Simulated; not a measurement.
# Charge state +1 of H_Cl in AgCl (Fm-3m), part 2 of 2

How does the lattice of AgCl (Fm-3m) respond to H_Cl at charge +1, and which states lie at the filling edge? The model is a cell of 54 host atoms with 1 Cl taken out and 1 H put in.

Plane-wave PAW DFT, r2SCAN; relaxation and single points of a defect supercell at fixed charge in a uniform background.

So far: The starting structure; Geometry, r2SCAN.

## (3) Levels and charges at this geometry

Level of this step: plane-wave PAW DFT, r2SCAN; single point of a charged defect supercell on the structure relaxed with r2SCAN; PAW set soft_1.

Defect states can disperse in a cell of this size, so the energy is taken again at a 2×2×2 shifted mesh, on the relaxed structure. This run also reports how far each state near the gap is spread, and the spin density at the nuclei.

The sampling is now a 2×2×2 shifted mesh.

The input, qp1_M1.point/input.yaml:

```yaml
crystal:
  checkpoint: "../qp1_M1.relax.run"
  host: checkpoint
total_charge: 1
basis:
  ecutwfc: 500
  xc_grid: 2
hamiltonian:
  xc: r2scan
  pseudopotentials: { kind: paw, paw: { folder: soft_1 } }
kpoints:
  mp_grid: { grid: [2, 2, 2], shift: [0.5, 0.5, 0.5] }
magnetization:
  spin_polarized: true
  initial_magnetization: 1
  spin_locking: { lock_magnetization: hard }
scf:
  occupations: { method: fermi_dirac, width: 0.01 }
  max_iter: 60
output:
  forces: true
  eigenvalues: true
  charged_corrections:
    epsilon: 5.33
    static_epsilon: 16.41
    defect_position: [0.5, 0.5, 0.5]
  eigenstates: { localisation: true }
  populations: true
  efg: {}
checkpoint:
  read: "../qp1_M1.relax.run"
  write: "../qp1_M1.point.run"
  compress: false
  write_wavefunctions: false
  write_every: 100000
```

The run is started by

```console
$ dft run input.yaml --threads 4 --pin off --max-ram 15073MiB --backend cpu --events-out ev --progress --plain --runs-dir out
```

Numbers of over 12 decimals in the logs are rounded to 6 here.

The program printed:

```text
[...]
crystal.checkpoint: the structure is that of <dir>, a `relax` run, at its step 24: its result, under r2scan at a charge of 1 e; 54 atoms read, 0 with a starting moment; crystal.structure_sha256 for this input is
Ag: output.efg is read without spin–orbit coupling, which moves field gradients at and beside such atoms by some per cent and up to a factor of two; PAW files take it under magnetization.noncollinear and magnetization.spin_orbit
[...]
Crystal: 54 atoms, lattice volume = 1151.026 Å³
Basis set: ecut = 500 eV, 29123 PW (Γ), exchange–correlation on 180×180×180 points (8 copies of the dense FFT grid, shifted against one another)
Bands: 418, of which v1, the nominal top of the filled ones, is band 348 counted from 1 (347 counted from 0)
Symmetry: 1 space group operations
[...]
k-points: 4 of 8 (time reversal used)
[...]
Stability of the state it starts from, as read at its close in the collinear treatment: not read, because the mixer in use, unlike msr1, does not test its closes by its own steps (another_mixer); its run was given moments
Starting moments: Σ|m| = 1 μB on 54 of 54 sites; this step starts from the density that it was given
[...]
SCF iter   1: F=—  HF=-233535.720535 eV  |F-HF|=—  |Δ(HF+E_count)|=         —  Δρ=1.17e-3 (↑3.85e-4 ↓1.17e-3)  dr2=2.52e-2  dr2_τ=3.39e-4  dr2_m=3.50e-3  M=1.000 μB ∫|m|=1.102 μB  β_m=1.20  ethr=3.88e-6  ⟨swp⟩=5.8  Hψ=20666  notcnv=0
[...]
spin=Collinear: Kerker preconditioning applied to the charge; magnetization (m = ρ↑ − ρ↓) channel mixes plain (no charge-response kernel on spin).
SCF iter   2: F=—  HF=-233535.719712 eV  |F-HF|=—  |Δ(HF+E_count)|=   8.24e-4  Δρ=5.33e-4 (↑4.91e-4 ↓5.33e-4)  dr2=1.80e-2  dr2_τ=3.88e-5  dr2_m=5.08e-5  M=1.000 μB ∫|m|=1.097 μB  β_m=1.20  ethr=3.63e-6  ⟨swp⟩=2.0  Hψ=6531  notcnv=0  κ⁻¹=1.0e0(r=1)
[...]
SCF iter  18: F=-233535.719667 eV  HF=-233535.719667 eV  |F-HF|=5.49e-8  |Δ(HF+E_count)|=   2.44e-9  Δρ=1.11e-6 (↑9.65e-7 ↓1.11e-6)  dr2=8.12e-8  dr2_τ=4.06e-10  dr2_m=6.64e-10  M=1.000 μB ∫|m|=1.097 μB  ethr=1.44e-11  ⟨swp⟩=5.8  Hψ=10807  notcnv=0
SCF 1 converged in 18 iterations: F = -233535.719667 eV  dr2 = 8.12e-8
[...]
this state was not tested for a lower state beside it, because the mixer in use, unlike msr1, does not test its closes by its own steps (another_mixer; see scf.mixing.algorithm and scf.lower_state_search)
SCF converged after 18 iterations
Magnetization: 1.0000 μB (348.0000 up, 347.0000 down)
Absolute magnetization: 1.0950 μB (∫|ρ↑−ρ↓|, with the PAW one-centre terms)
[...]
Per-site moments (μB) at R_I (Å): [(0.00431284, 1.040075), (0.026150, 1.133012), (0.024560, 1.109630), [... 51 left out ...]
Free energy (F): -233535.719667 eV
[...]
Internal energy: -233535.710079 eV  (E = F + TS)
E sigma→0 (E₀):  -233535.714873 eV
Entropy (-TS):   -0.009588 eV (-0.178 meV/atom)
Fermi energy:    7.430715 (↑ 8.507189, ↓ 7.430715) eV
[...]
--- Forces (eV/Å), atoms counted from 1 ---
  atom   1  Ag    -0.00129813    -0.00164680     0.00560282
  atom   2  Cl    -0.01083548     0.00142821    -0.00017366
  [... 13 atoms left out ...]
  atom  16  Cl    -0.01381822     0.00934978     0.00084190
  [... 9 atoms left out ...]
  atom  26  Cl     0.01253814     0.00565989     0.00407434
  [... 1 atom left out ...]
  atom  28  H      0.00056023    -0.00601871     0.00303318
  atom  29  Ag    -0.01573790    -0.02615484    -0.00789798
  [... 3 atoms left out ...]
  atom  33  Ag    -0.00764308    -0.02835872    -0.00379553
  atom  34  Cl    -0.01380323    -0.00474886    -0.00514737
  atom  35  Ag     0.03374509     0.01496980     0.00264394
  [... 9 atoms left out ...]
  atom  45  Ag    -0.03355458    -0.00375193    -0.01370283
  [... 1 atom left out ...]
  atom  47  Ag     0.01752235     0.00733890     0.02768538
  [... 3 atoms left out ...]
  atom  51  Ag     0.00722952     0.00393919     0.02695873
  [... 3 atoms left out ...]
  max |Σ_I F_I| component: 4.62e-3 eV/Å
--- PAW observables at the nuclei: V_zz in 10²¹ V/m², potentials from the cell's mean, atoms counted from 1 ---
  [... 30 lines on atoms farther from the defect left out ...]
  atom  16  Cl V_zz =    +5.199019   η = 0.7701   by run symmetry: allowed
            electrostatic potential = -1776.994175 V   contact ρ = 24242.713538 e/Å³   contact ρ_s (e/Å³): all electrons +0.016915, valence +0.012400
  [... 18 lines on atoms farther from the defect left out ...]
  atom  26  Cl V_zz =    +4.967124   η = 0.9158   by run symmetry: allowed
[...]
atom  28  H  V_zz =    +0.162068   η = 0.5695   by run symmetry: allowed
[...]
atom  29  Ag V_zz =    -4.011998   η = 0.2589   by run symmetry: allowed
[...]
atom  33  Ag V_zz =    +4.899704   η = 0.1672   by run symmetry: allowed
[...]
atom  34  Cl V_zz =    +4.997976   η = 0.9106   by run symmetry: allowed
[...]
atom  35  Ag V_zz =    +6.290048   η = 0.9851   by run symmetry: allowed
[...]
atom  45  Ag V_zz =    +6.297431   η = 0.9853   by run symmetry: allowed
[...]
atom  47  Ag V_zz =    -4.036363   η = 0.2697   by run symmetry: allowed
[...]
atom  51  Ag V_zz =    +4.826477   η = 0.1590   by run symmetry: allowed
[...]
--- Charged-cell corrections in eV (Makov–Payne, q = +1.000 e, ε = 5.330 of the electrons, 16.410 with the ions) ---
[...]
E_corr1          = +0.372282  (monopole, q²α_M/2εL)
  F Makov-Payne    = n/a  (the rows are of the electrons' constant alone; dft place-levels tells what screens the charge)
[...]
--- Band table (eV; the first three rows and the last of 8) ---
[...]
[... further k-points left out ...]
--- Löwdin populations: 54 sites ---
  site symbol       q [e]    m [muB]
     0     Ag     18.4134     0.0038
     1     Cl      7.5079     0.0291
  [... 13 atoms left out ...]
    15     Cl      7.5125     0.0108
  [... 9 atoms left out ...]
    25     Cl      7.5135     0.0109
  [... 1 atom left out ...]
    27      H      1.3107     0.0048
    28     Ag     18.3842     0.0079
  [... 3 atoms left out ...]
    32     Ag     18.4146     0.0065
    33     Cl      7.5135     0.0109
    34     Ag     18.4112     0.0019
  [... 9 atoms left out ...]
    44     Ag     18.4112     0.0019
  [... 1 atom left out ...]
    46     Ag     18.3840     0.0079
  [... 3 atoms left out ...]
    50     Ag     18.4146     0.0064
  [... 3 atoms left out ...]
  spilling = 0.002888 (of n_electrons = 695.000000)
```

Wall time 5 min (4 threads of Intel Xeon 6975P-C (Granite Rapids), shared host); peak memory 11 GiB; 19 min of CPU time.

Under r2SCAN at a 2×2×2 shifted mesh the largest force component on this structure is 0.03 eV/Å.

From eigenstates.tsv, first k-point; energies on the run's zero. The participation number counts the atoms that a state is spread over, of 54; bands count from 0.

```tsv
spin	band	energy (eV)	occupation	participation	largest share on	share
down	340	7.223	1.00	29.6	Cl38	0.06
down	341	7.260	1.00	34.1	Ag5	0.06
down	342	7.295	1.00	32.5	Ag1	0.10
down	343	7.358	1.00	38.7	Ag53	0.05
down	344	7.391	0.98	37.9	Ag27	0.04
down	345	7.404	0.94	41.6	Ag49	0.04
down	346	7.449	0.14	37.9	Ag25	0.05
down	347	7.457	0.07	38.9	Ag53	0.04
down	348	9.610	0.00	51.2	Ag31	0.03
down	349	10.439	0.00	15.7	Ag33	0.12
down	350	10.623	0.00	24.3	Ag29	0.09
up	342	7.267	1.00	31.0	Ag1	0.10
up	343	7.315	1.00	36.8	Ag53	0.05
up	344	7.346	1.00	44.6	Ag27	0.04
up	345	7.365	1.00	43.7	Ag43	0.04
up	346	7.397	1.00	39.7	Ag9	0.04
up	347	7.402	1.00	39.9	Ag49	0.04
up	348	9.603	0.00	51.1	Ag31	0.03
up	349	10.431	0.00	15.7	Ag33	0.12
up	350	10.617	0.00	24.3	Ag29	0.09
up	351	10.924	0.00	12.1	Ag45	0.18
up	352	11.284	0.00	31.4	Ag11	0.07
```

Valence electrons by atom (Löwdin), nearest atoms first, with the excess over far atoms of the same element, which can also hold differences between inequivalent host sites (the log counts sites from 0):

```tsv
atom	distance from the centre (Å)	electrons	excess
H28	0.78	1.311	-
Ag35	1.58	18.411	0.034
Ag45	1.60	18.411	0.034
Ag29	2.40	18.384	0.007
Ag47	2.40	18.384	0.006
Ag51	2.65	18.415	0.037
Ag33	2.65	18.415	0.037
Cl34	3.75	7.514	0.001
```

The atoms' spheres hold 1.01 of the 1 μB, none over 0.04 μB.

Isotropic hyperfine couplings from the contact spin densities (Fermi contact term with core polarisation, no dipolar part), the largest:

```tsv
atom	isotope	distance from the centre (Å)	contact spin density (e/Å³)	A (MHz)
Ag25	107Ag	4.81	-0.268	7.2
Ag41	107Ag	4.82	-0.267	7.2
Ag53	107Ag	4.77	-0.229	6.2
Ag27	107Ag	4.78	-0.227	6.1
H28	1H	0.78	0.00917	6.1
Ag9	107Ag	4.79	-0.217	5.8
Ag17	107Ag	4.78	-0.216	5.8
Ag31	107Ag	6.19	-0.206	5.5
Ag39	107Ag	6.20	-0.205	5.5
Cl52	35Cl	6.76	0.0835	5.4
```

From the caveats of place-levels on the r2SCAN run of this state at a 2×2×2 shifted mesh, each cut to its opening words:

- charge +1 (1 μB): it parts from the run at its places by a charge that spreads by about 4.5 Å along one vector (1.7 Å or more is wide), by its potential at epsilon 5.33, taken [...]
- charge +1 (1 μB): a band-filling correction moves a carrier to the host's band edge, which changes its energy by -0.151 eV
- charge +1 (1 μB): its alignment with the host at atomic sites is doubtful: the cell is too small to show whether the defect's potential has decayed: take a larger one
- charge +1 (1 μB): the far atoms show a dipole or second moment of the defect's charge, for which the correction takes or leaves out 0.258 eV: further moments aren't read, and [...]
- charge +1 (1 μB): flagged: stability check not made

## (4) What came out

```json
{
 "charge": "+1",
 "total moment": "1.00 μB, locked in the input",
 "energy gained in the first finished relaxation of this state as set up": "1.82 eV, from the randomly displaced start",
 "largest displacement from the ideal sites": "1.21 Å",
 "neighbours of H28": "Ag 1.86, Ag 1.86, Ag 1.92, Ag 1.92, Ag 3.24, Ag 3.25 Å",
 "move of H28 off its site": "0.78 Å",
 "states at the filling edge": "filled in part"
}
```

What this shows: At charge +1 the cell relaxes by 1.82 eV from its start (a figure that depends in part on that start) in its first finished relaxation; after the last one (r2SCAN) atoms stand up to 1.21 Å from the ideal sites. place-levels (r2SCAN) holds charge +1 at 1 μB, and puts (+1/0) at 0.00 eV (with band filling) above the valence top, with a gap of 1.47 eV. The energy fell by 1.822 eV from the randomly displaced start; against the sites as typed, Ag35 ends farthest off, by 1.21 Å, once the mean shift is taken out. H28 ends 0.78 Å from where it was put, so the defect's name tells the start alone. Against a neutral run at the same places, place-levels reads the difference in charge as wide (4.50 Å where it is widest against the cell, wide from 1.66 Å); the carrier so read can be that of either run. Under r2SCAN at a 2×2×2 shifted mesh, some levels at the filling edge are filled in part, under a smearing of 0.01 eV. Under r2SCAN at a 2×2×2 shifted mesh, the place-levels run that reads this state adds a band-filling term of -0.15 eV, which it does where it finds carriers beyond a band edge of the host. Under r2SCAN the spin or a carrier reads as spread out; as far as it is, those hyperfine couplings shrink as the cell grows and aren't those of a centre alone. Limits: r2SCAN makes the gap too small and tends to spread out bound carriers; spin–orbit coupling, which can matter with heavy atoms, is left out.

[Logs are printed without paths, hosts, clocks, repeated set-up lines and the standing remarks that a program may print on its own settings, such as how far it seeks lower states.]

[Hosts, paths, dates, database ids (printed as entryN), source tags and the programs' standing remarks are cut or masked in the printed files.]

[A defect's name tells the site on which it was built; relaxed atoms can leave that site.]

[For some hosts the program warned that the k-mesh of the response run may be too coarse for force constants and the static dielectric constant; such warnings are not shown here.]
